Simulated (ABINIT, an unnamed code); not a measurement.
# CdTe (F-43m): Bethe-Salpeter spectra with ABINIT, part 2 of 3

Wanted: excitons and ε₂ of CdTe (F-43m), with cost.

ABINIT 10.8.3 and the unnamed code; PBE and many-body steps on it, plane waves. Known limits of the many-body steps: not at the basis limit; exchange with frozen shells missing; mesh may overstate the screening; no spin-orbit coupling; coarse k mesh; bindings not settled in the k mesh.

So far. Step 5 (Excitons): The lowest state lies at 1.777 eV, 0.083 eV under the direct gap. Step 6 (Triplet (no exchange term)): The lowest triplet lies at 1.762 eV; without spin-orbit coupling triplets are dark, so no spectrum is read.

## 7. Beyond Tamm-Dancoff

Level of this step: Bethe-Salpeter equation on PBE with a scissors shift, plane waves, norm-conserving pseudopotentials (ABINIT).

Input file run.abi:

```
acell 3*1.0 Angstrom
rprim 
  0.000000000000 3.240000000000 3.240000000000
  3.240000000000 0.000000000000 3.240000000000
  3.240000000000 3.240000000000 0.000000000000
ntypat 2
znucl 48 52
natom 2
typat 1 2
xred 
  0.000000000000 0.000000000000 0.000000000000
  0.250000000000 0.250000000000 0.250000000000
pp_dirpath "pseudos"
pseudos "Cd.upf, Te.upf"
ecut 47
ngkpt 4 4 4
nshiftk 1
shiftk 0 0 0
kptopt 1
chksymbreak 0
istwfk *1
occopt 1
irdwfk 1
optdriver 99
bs_calctype 1
mbpt_sciss 1.089 eV
bs_loband 16
nband 20
bs_exchange_term 1
bs_coulomb_term 11
bs_coupling 1
bs_algorithm 1
bs_freq_mesh 0 6 0.05 eV
zcut 0.15 eV
ecuteps 4
ecutwfn 23.5
inclvkb 2
irdscr 1
indata_prefix "in"
outdata_prefix "out"
tmpdata_prefix "tmp"
```

Run with:

```console
OMP_NUM_THREADS=1 mpirun -n 8 abinit run.abi > log
```

Numbers of over 12 decimals in the logs are rounded to 6 here.

The program printed:

```text
.Version 10.8.3 of ABINIT. v10.8.2 released Aug 2026.

 Symmetries : space group F-4 3 m (#216); Bravais cF (face-center cubic)
[... echo of the input left out ...]
== DATASET  1 ==================================================================
-   mpi_nproc: 8, omp_nthreads: 1 (-1 if OMP is not activated)

--- !DatasetInfo
iteration_state: {dtset: 1, }
dimensions: {natom: 2, nkpt: 8, mband: 20, nsppol: 1, nspinor: 1, nspden: 1, mpw: 2525, }
cutoff_energies: {ecut:  23.5, pawecutdg:  -1.0, }
electrons: {nelect:   3.60000000E+01, charge:   0.00000000E+00, occopt:   1.00000000E+00, tsmear:   1.00000000E-02, }

 Exciton: Calculation of dielectric properties by solving the Bethe-Salpeter equation
 in frequency domain and reciprocal space on a transitions basis set.
 Based on a program developed by L. Reining, V. Olevano, F. Sottile,
 S. Albrecht, and G. Onida. Incorporated in ABINIT by M. Giantomassi.

.Using double precision arithmetic ; gwpc =  8

[... cell and pseudopotentials left out ...]
--------------------------------------------------------------------------------

 ==== K-mesh for the wavefunctions ====
 Number of points in the irreducible wedge :     8
[... list of points left out ...]
 Together with 24 symmetry operations and time-reversal symmetry
 yields    64 points in the full Brillouin Zone.

 ==== Q-mesh for the screening function ====
 Number of points in the irreducible wedge :     8
[... list of points left out ...]
 Together with 24 symmetry operations and time-reversal symmetry
 yields    64 points in the full Brillouin Zone.

 vcoul_init : cutoff-mode = AUXILIARY_FUNCTION
 q-points for optical limit:   1
     1)      0.000010    0.000020    0.000030
 setmesh: FFT mesh size selected  =    27x   27x   27
[...]
q = (  1.125209  0.000000  0.000000) [r.l.u.]
 q = (  0.000000  1.125209  0.000000) [r.l.u.]
 q = (  0.000000  0.000000  1.125209) [r.l.u.]
 q = (  0.000000  0.974460  0.974460) [r.l.u.]
 q = (  0.974460  0.000000  0.974460) [r.l.u.]
 q = (  0.974460  0.974460  0.000000) [r.l.u.]
 Number of electrons calculated from density =   35.9733; Expected =   36.0000
 average of density, n =  0.078364
 r_s =    1.4497
 omega_plasma =   27.0032 [eV]

. Writing resonant excitonic Hamiltonian on file out_BSR; file size=   0.00 [Gb].
. Writing coupling excitonic Hamiltonian on file out_BSC; file size=   0.00 [Gb].
. Direct diagonalization of the full excitonic Hamiltonian, Matrix size= 768
. Using LAPACK sequential version to solve FHv = ev with H positive definite.
 First excitonic eigenvalue:    1.78 [eV].
 Last  excitonic eigenvalue:   10.66 [eV].

 GW  direct gap       1.86  0.00 [eV]
 EXC direct gap       1.78  0.00 [eV]
 EXC binding energy   0.08  0.00 [eV]

 Excitonic eigenvalues up to the GW energy gap [eV]
385 (  1.78  0.00)
386 (  1.78  0.00)
387 (  1.78  0.00)

 Macroscopic dielectric function:
 omega [eV] <KS_RPA_nlf>  <GW_RPA_nlf>  <BSE>
   0.0000  27.8174   0.0000  15.1833   0.0000  16.2294   0.0000
   0.0500  27.8833   0.4634  15.1896   0.0390  16.2374   0.0488
   0.1000  28.0834   0.9475  15.2087   0.0783  16.2612   0.0981
[...]
0.4000  32.7943   6.2009  15.6059   0.3390  16.7589   0.4279
   0.4500  34.3544   8.1733  15.7240   0.3902  16.9077   0.4939

 Writing KS-RPA macroscopic dielectric function without local fields to file: out_RPA_NLF_MDF
 Writing GW-RPA macroscopic dielectric function without local fields to file: out_GW_NLF_MDF
 Writing EXC Macroscopic dielectric function to file: out_EXC_MDF

== END DATASET(S) ==============================================================
================================================================================

 -outvars: echo values of variables after computation  --------
           etotal      0.0000000000E+00
            nband          20
             nkpt           8
          spgroup         216
 [... the other variables as echoed above ...]

 Calculation completed.
```

Hardware: 8 MPI ranks of Arm Neoverse V2, shared host.

Numbers from this step:

- direct gap of the transition levels: 1.860 eV
- transitions in the window: 384
- lowest state: 1.78 eV
- binding of the lowest state below the direct gap: 0.08000 eV
- Coulomb term of one mesh cell: 0.08796 eV

The binding is 0.91 times the screened Coulomb term of one mesh cell (0.09 eV), so it is not shown settled.

The lowest state lies at 1.780 eV, 0.080 eV under the direct gap.

## 8. Dielectric constant by perturbation theory

This step: unnamed code; DFT, PBE, linear response to an electric field, plane waves, PAW.

ε∞ sets how strongly the crystal screens. Perturbation theory gives it with local fields and without a sum over empty bands.

Input file input.yaml:

```yaml
crystal:
  lattice:
    - [0.0, 3.24, 3.24]
    - [3.24, 0.0, 3.24]
    - [3.24, 3.24, 0.0]
  atoms:
    - { symbol: Cd, position: [0.0, 0.0, 0.0] }
    - { symbol: Te, position: [0.25, 0.25, 0.25] }
kpoints:
  mp_grid: { grid: [6, 6, 6] }
hamiltonian:
  xc: pbe
scf:
  occupations: { method: fixed }
dielectric: {}
```

Run with:

```console
dft run input.yaml --threads 8 --pin off --max-ram 14745MiB --backend cpu --events-out ev --progress --plain --runs-dir out
```

The program printed:

```text
Engine: dft, aarch64-unknown-linux-gnu
Pseudopotentials: kind: paw
Pseudopotential: Cd, paw, valence charge 20, recommended cutoff 420 eV (normal), Cd.paw
Pseudopotential: Te, paw, valence charge 16, recommended cutoff 420 eV (normal), Te.paw
Functional definition: PBE
  parameter kappa = 0.804
  parameter beta = 0.066725
  exchange = pbe_x(kappa = kappa, mu = beta*pi^2/3)
  correlation = pbe_c(beta = beta)
[...]
site 0:
         2.18117    0.00000   -0.00000
         0.00000    2.18117   -0.00000
         0.00000    0.00000    2.18117
    site 1:
        -2.18117   -0.00000    0.00000
        -0.00000   -2.18117    0.00000
        -0.00000   -0.00000   -2.18117
  Z* charge neutrality: 6.004e-4 e pre-enforcement
  solved inside a basis spanned on kpoints, on 8×8×8 k-points transformed towards the longest dipole: ε∞ is read to err by 2.4e-2, Z* by 2.1e-2 e (field_mesh: kpoints solves on kpoints); Z* is corrected for what the basis lacks
[key lines of the parts left out:]
SCF converged after 8 iterations
Free energy (F): -15235.299525 eV
Fermi energy:    7.470157 eV
```

It took 8.3 s on 8 threads; peak memory 0.59 GiB.

The field response gives a mean ε∞ of 8.67, which the model screening below takes as its input.

## 9. Model screening

This step: ABINIT 10.8.3; Bethe-Salpeter equation on PBE with a scissors shift, plane waves, norm-conserving pseudopotentials.

Edit run.abi of step 7 so:

```diff
@@ -27,8 +27,8 @@
 bs_loband 16
-nband 20
+nband 22
 bs_exchange_term 1
-bs_coulomb_term 11
-bs_coupling 1
-bs_algorithm 1
-bs_freq_mesh 0 6 0.05 eV
+bs_coulomb_term 21
+bs_coupling 0
+bs_algorithm 2
+bs_freq_mesh 0 8 0.05 eV
 zcut 0.15 eV
@@ -37,3 +37,6 @@
 inclvkb 2
-irdscr 1
+mdf_epsinf 8.67
+irdden 1
+bs_haydock_niter 300
+bs_haydock_tol -0.02 0
 indata_prefix "in"
```

Run with:

```console
OMP_NUM_THREADS=1 mpirun -n 8 abinit run.abi > log
```

The program printed:

```text
.Version 10.8.3 of ABINIT. v10.8.2 released Aug 2026.

 Symmetries : space group F-4 3 m (#216); Bravais cF (face-center cubic)
[... echo of the input left out ...]
== DATASET  1 ==================================================================
-   mpi_nproc: 8, omp_nthreads: 1 (-1 if OMP is not activated)

--- !DatasetInfo
iteration_state: {dtset: 1, }
dimensions: {natom: 2, nkpt: 8, mband: 22, nsppol: 1, nspinor: 1, nspden: 1, mpw: 2525, }
cutoff_energies: {ecut:  23.5, pawecutdg:  -1.0, }
[...]
0.0500  28.6972   0.4637  15.8841   0.0392  18.2249   0.0655
   0.1000  28.8975   0.9482  15.9033   0.0787  18.2567   0.1317
[...]
0.4000  33.6116   6.2035  16.3024   0.3405  18.9271   0.5881
   0.4500  35.1726   8.1763  16.4211   0.3919  19.1302   0.6835

== END DATASET(S) ==============================================================
================================================================================

 -outvars: echo values of variables after computation  --------
           etotal      0.0000000000E+00
            nband          22
             nkpt           8
          spgroup         216
 [... the other variables as echoed above ...]

 Calculation completed.
```

This step gave:

```yaml
direct_gap_of_the_transition_levels: 1.860 eV
transitions_in_the_window: 768
coulomb_term_of_one_mesh_cell: 0.2889 eV
```

## 10. Empty states on the mesh, 6×6×6 mesh, 32 bands

This step: DFT, PBE, plane waves, norm-conserving pseudopotentials.

Input file run.abi:

```
acell 3*1.0 Angstrom
rprim 
  0.000000000000 3.240000000000 3.240000000000
  3.240000000000 0.000000000000 3.240000000000
  3.240000000000 3.240000000000 0.000000000000
ntypat 2
znucl 48 52
natom 2
typat 1 2
xred 
  0.000000000000 0.000000000000 0.000000000000
  0.250000000000 0.250000000000 0.250000000000
pp_dirpath "pseudos"
pseudos "Cd.upf, Te.upf"
ecut 47
ngkpt 6 6 6
nshiftk 1
shiftk 0.11 0.21 0.31
kptopt 3
chksymbreak 0
iscf -2
irdden 1
istwfk *1
nband 32
nbdbuf 4
tolwfr 1e-09
nstep 60
prtvol 0
indata_prefix "in"
outdata_prefix "out"
tmpdata_prefix "tmp"
```

The program printed:

```text
.Version 10.8.3 of ABINIT. v10.8.2 released Aug 2026.

 Symmetries : space group F-4 3 m (#216); Bravais cF (face-center cubic)
[... echo of the input left out ...]
== DATASET  1 ==================================================================
-   mpi_nproc: 8, omp_nthreads: 1 (-1 if OMP is not activated)

--- !DatasetInfo
iteration_state: {dtset: 1, }
dimensions: {natom: 2, nkpt: 216, mband: 32, nsppol: 1, nspinor: 1, nspden: 1, mpw: 7089, }
cutoff_energies: {ecut:  47.0, pawecutdg:  -1.0, }
[...]
0.14922    0.15003    0.18807    0.31871    0.32201    0.32286    0.43191    0.48655
   0.49640    0.52586    0.52640    0.53719    0.61805    0.87505    0.88102    0.88400
 prteigrs : prtvol=0 or 1, do not print more k-points.

== END DATASET(S) ==============================================================
================================================================================

 -outvars: echo values of variables after computation  --------
            nband          32
             nkpt         216
          spgroup         216
 [... the other variables as echoed above ...]

 Calculation completed.
```

Numbers from this step:

```
gap                                                           : 1.035 eV
k of the valence top                                          : 0.0183, 0.035, 0.0517
k of the conduction bottom                                    : 0.0183, 0.035, 0.0517
least direct gap                                              : 1.035 eV
k points computed                                             : 216
lowest point of the top converged band, above the valence top : 10.54 eV
```

On this mesh the gap is 1.035 eV.

## 11. Denser, shifted k mesh (6×6×6)

This step: Bethe-Salpeter equation on PBE with a scissors shift, plane waves, norm-conserving pseudopotentials.

Edit run.abi of step 10 so:

```diff
@@ -20,10 +20,23 @@
 chksymbreak 0
-iscf -2
+istwfk *1
+occopt 1
+irdwfk 1
+optdriver 99
+bs_calctype 1
+mbpt_sciss 1.089 eV
+bs_loband 16
+nband 22
+bs_exchange_term 1
+bs_coulomb_term 21
+bs_coupling 0
+bs_algorithm 2
+bs_freq_mesh 0 8 0.05 eV
+zcut 0.15 eV
+ecuteps 3
+ecutwfn 23.5
+inclvkb 2
+mdf_epsinf 8.67
 irdden 1
-istwfk *1
-nband 32
-nbdbuf 4
-tolwfr 1e-09
-nstep 60
-prtvol 0
+bs_haydock_niter 300
+bs_haydock_tol -0.02 0
 indata_prefix "in"
```

The program printed:

```text
.Version 10.8.3 of ABINIT. v10.8.2 released Aug 2026.

 Symmetries : space group F-4 3 m (#216); Bravais cF (face-center cubic)
[... echo of the input left out ...]
== DATASET  1 ==================================================================
-   mpi_nproc: 8, omp_nthreads: 1 (-1 if OMP is not activated)

--- !DatasetInfo
iteration_state: {dtset: 1, }
dimensions: {natom: 2, nkpt: 216, mband: 22, nsppol: 1, nspinor: 1, nspden: 1, mpw: 2532, }
cutoff_energies: {ecut:  23.5, pawecutdg:  -1.0, }
[...]
0.0500   9.3665   0.0248   7.1534   0.0056   7.7523   0.0079
   0.1000   9.3783   0.0501   7.1562   0.0113   7.7562   0.0158
[...]
0.4000   9.6344   0.2425   7.2129   0.0467   7.8359   0.0661
   0.4500   9.7148   0.2898   7.2293   0.0530   7.8591   0.0753

== END DATASET(S) ==============================================================
================================================================================

 -outvars: echo values of variables after computation  --------
           etotal      0.0000000000E+00
            nband          22
             nkpt         216
          spgroup         216
 [... the other variables as echoed above ...]

 Calculation completed.
```

This step gave:

- direct gap of the transition levels: 2.124 eV
- transitions in the window: 2592
- Coulomb term of one mesh cell: 0.1926 eV

The ε₂ has structure finer than the step of the table below, so its rows give means over 0.25 eV, whole bins alone (the curve runs from 0 to 7.95 eV). Peaks (eV: height): BSE 1.950: 4.61, 3.550: 12.2, 5.300: 12.8, 6.700: 7.23; no electron-hole interaction 2.150: 3.90, 3.750: 9.97, 5.550: 14.4; Kohn-Sham, no shift 1.050: 3.86, 2.700: 9.94, 4.500: 14.4.

Mean over the three Cartesian directions of q; broadening 0.15 eV; transition window only. Limits: finite bands, cutoff and mesh; exchange with frozen shells missing; no spin-orbit coupling; exciton not shown settled in the k mesh. The ε₂ by photon energy; means over each step:

| photon energy (eV) | BSE | no electron-hole interaction | Kohn-Sham, no shift |
| --- | --- | --- | --- |
| 0.25 | 0.0393 | 0.0279 | 0.131 |
| 0.50 | 0.0831 | 0.0583 | 0.343 |
| 0.75 | 0.138 | 0.0945 | 0.993 |
| 1.00 | 0.217 | 0.142 | 3.10 |
| 1.25 | 0.355 | 0.215 | 2.16 |
| 1.50 | 0.694 | 0.352 | 1.32 |
| 1.75 | 2.12 | 0.731 | 2.31 |
| 2.00 | 3.84 | 2.40 | 4.07 |
| 2.25 | 2.05 | 2.90 | 5.53 |
| 2.50 | 1.97 | 1.47 | 7.58 |
| 2.75 | 4.37 | 1.75 | 9.13 |
| 3.00 | 6.36 | 3.62 | 5.94 |
| 3.25 | 8.48 | 4.96 | 6.09 |
| 3.50 | 11.4 | 6.64 | 7.83 |
| 3.75 | 8.40 | 9.35 | 8.97 |
| 4.00 | 6.21 | 6.97 | 9.82 |
| 4.25 | 8.17 | 5.62 | 11.2 |
| 4.50 | 9.22 | 7.30 | 13.6 |
| 4.75 | 9.70 | 8.64 | 9.95 |
| 5.00 | 9.99 | 9.62 | 7.80 |
| 5.25 | 12.1 | 10.4 | 7.59 |
| 5.50 | 9.17 | 13.4 | 7.91 |
| 5.75 | 6.27 | 11.4 | 8.69 |
| 6.00 | 5.63 | 8.27 | 7.68 |
| 6.25 | 5.68 | 7.57 | 6.19 |
| 6.50 | 6.24 | 7.75 | 5.42 |
| 6.75 | 6.99 | 8.49 | 4.78 |
| 7.00 | 5.92 | 8.25 | 4.31 |
| 7.25 | 4.90 | 6.66 | 3.39 |
| 7.50 | 4.52 | 5.64 | 2.72 |
| 7.75 | 4.34 | 5.01 | 2.10 |

## 12. Empty states on the mesh, 8×8×8 mesh, 32 bands

This step: DFT, PBE, plane waves, norm-conserving pseudopotentials.

Input file run.abi:

```
acell 3*1.0 Angstrom
rprim 
  0.000000000000 3.240000000000 3.240000000000
  3.240000000000 0.000000000000 3.240000000000
  3.240000000000 3.240000000000 0.000000000000
ntypat 2
znucl 48 52
natom 2
typat 1 2
xred 
  0.000000000000 0.000000000000 0.000000000000
  0.250000000000 0.250000000000 0.250000000000
pp_dirpath "pseudos"
pseudos "Cd.upf, Te.upf"
ecut 47
ngkpt 8 8 8
nshiftk 1
shiftk 0.11 0.21 0.31
kptopt 3
chksymbreak 0
iscf -2
irdden 1
istwfk *1
nband 32
nbdbuf 4
tolwfr 1e-09
nstep 60
prtvol 0
indata_prefix "in"
outdata_prefix "out"
tmpdata_prefix "tmp"
```

The program printed:

```text
.Version 10.8.3 of ABINIT. v10.8.2 released Aug 2026.

 Symmetries : space group F-4 3 m (#216); Bravais cF (face-center cubic)
[... echo of the input left out ...]
== DATASET  1 ==================================================================
-   mpi_nproc: 8, omp_nthreads: 1 (-1 if OMP is not activated)

--- !DatasetInfo
iteration_state: {dtset: 1, }
dimensions: {natom: 2, nkpt: 512, mband: 32, nsppol: 1, nspinor: 1, nspden: 1, mpw: 7091, }
cutoff_energies: {ecut:  47.0, pawecutdg:  -1.0, }
[...]
0.14987    0.15033    0.18469    0.31955    0.32144    0.32193    0.43003    0.49095
   0.49740    0.52530    0.52562    0.53262    0.61537    0.87985    0.88348    0.88484
 prteigrs : prtvol=0 or 1, do not print more k-points.

== END DATASET(S) ==============================================================
================================================================================

 -outvars: echo values of variables after computation  --------
            nband          32
             nkpt         512
          spgroup         216
 [... the other variables as echoed above ...]

 Calculation completed.
```

This step gave:

```
gap                                                           : 0.9350 eV
k of the valence top                                          : 0.0138, 0.0263, 0.0388
k of the conduction bottom                                    : 0.0138, 0.0263, 0.0388
least direct gap                                              : 0.9350 eV
k points computed                                             : 512
lowest point of the top converged band, above the valence top : 10.40 eV
```

On this mesh the gap is 0.935 eV.

[end of part 2 of 3]

[Paths, hosts, dates, memory and timing lines, banners, echoed tables and standing remarks are left out of the program output.]

[Logs are printed without paths, hosts, clocks, repeated set-up lines and the standing remarks that a program may print on its own settings, such as how far it seeks lower states.]

[Runs of the session that timed out or met a known fault of the program may be left out.]

[Hosts, paths, dates, database ids (printed as entryN), source tags and the programs' standing remarks are cut or masked in the printed files.]

[G0W0 gaps are taken among the corrected bands and points alone; a level outside them can change the order at an edge.]

[Where the unnamed code stands beside ABINIT at settings called matched, ABINIT's density can come from a denser mesh and the files from another edition; pairs whose starting gaps differed by over 0.03 eV were left out, so agreement reads better than it is.]
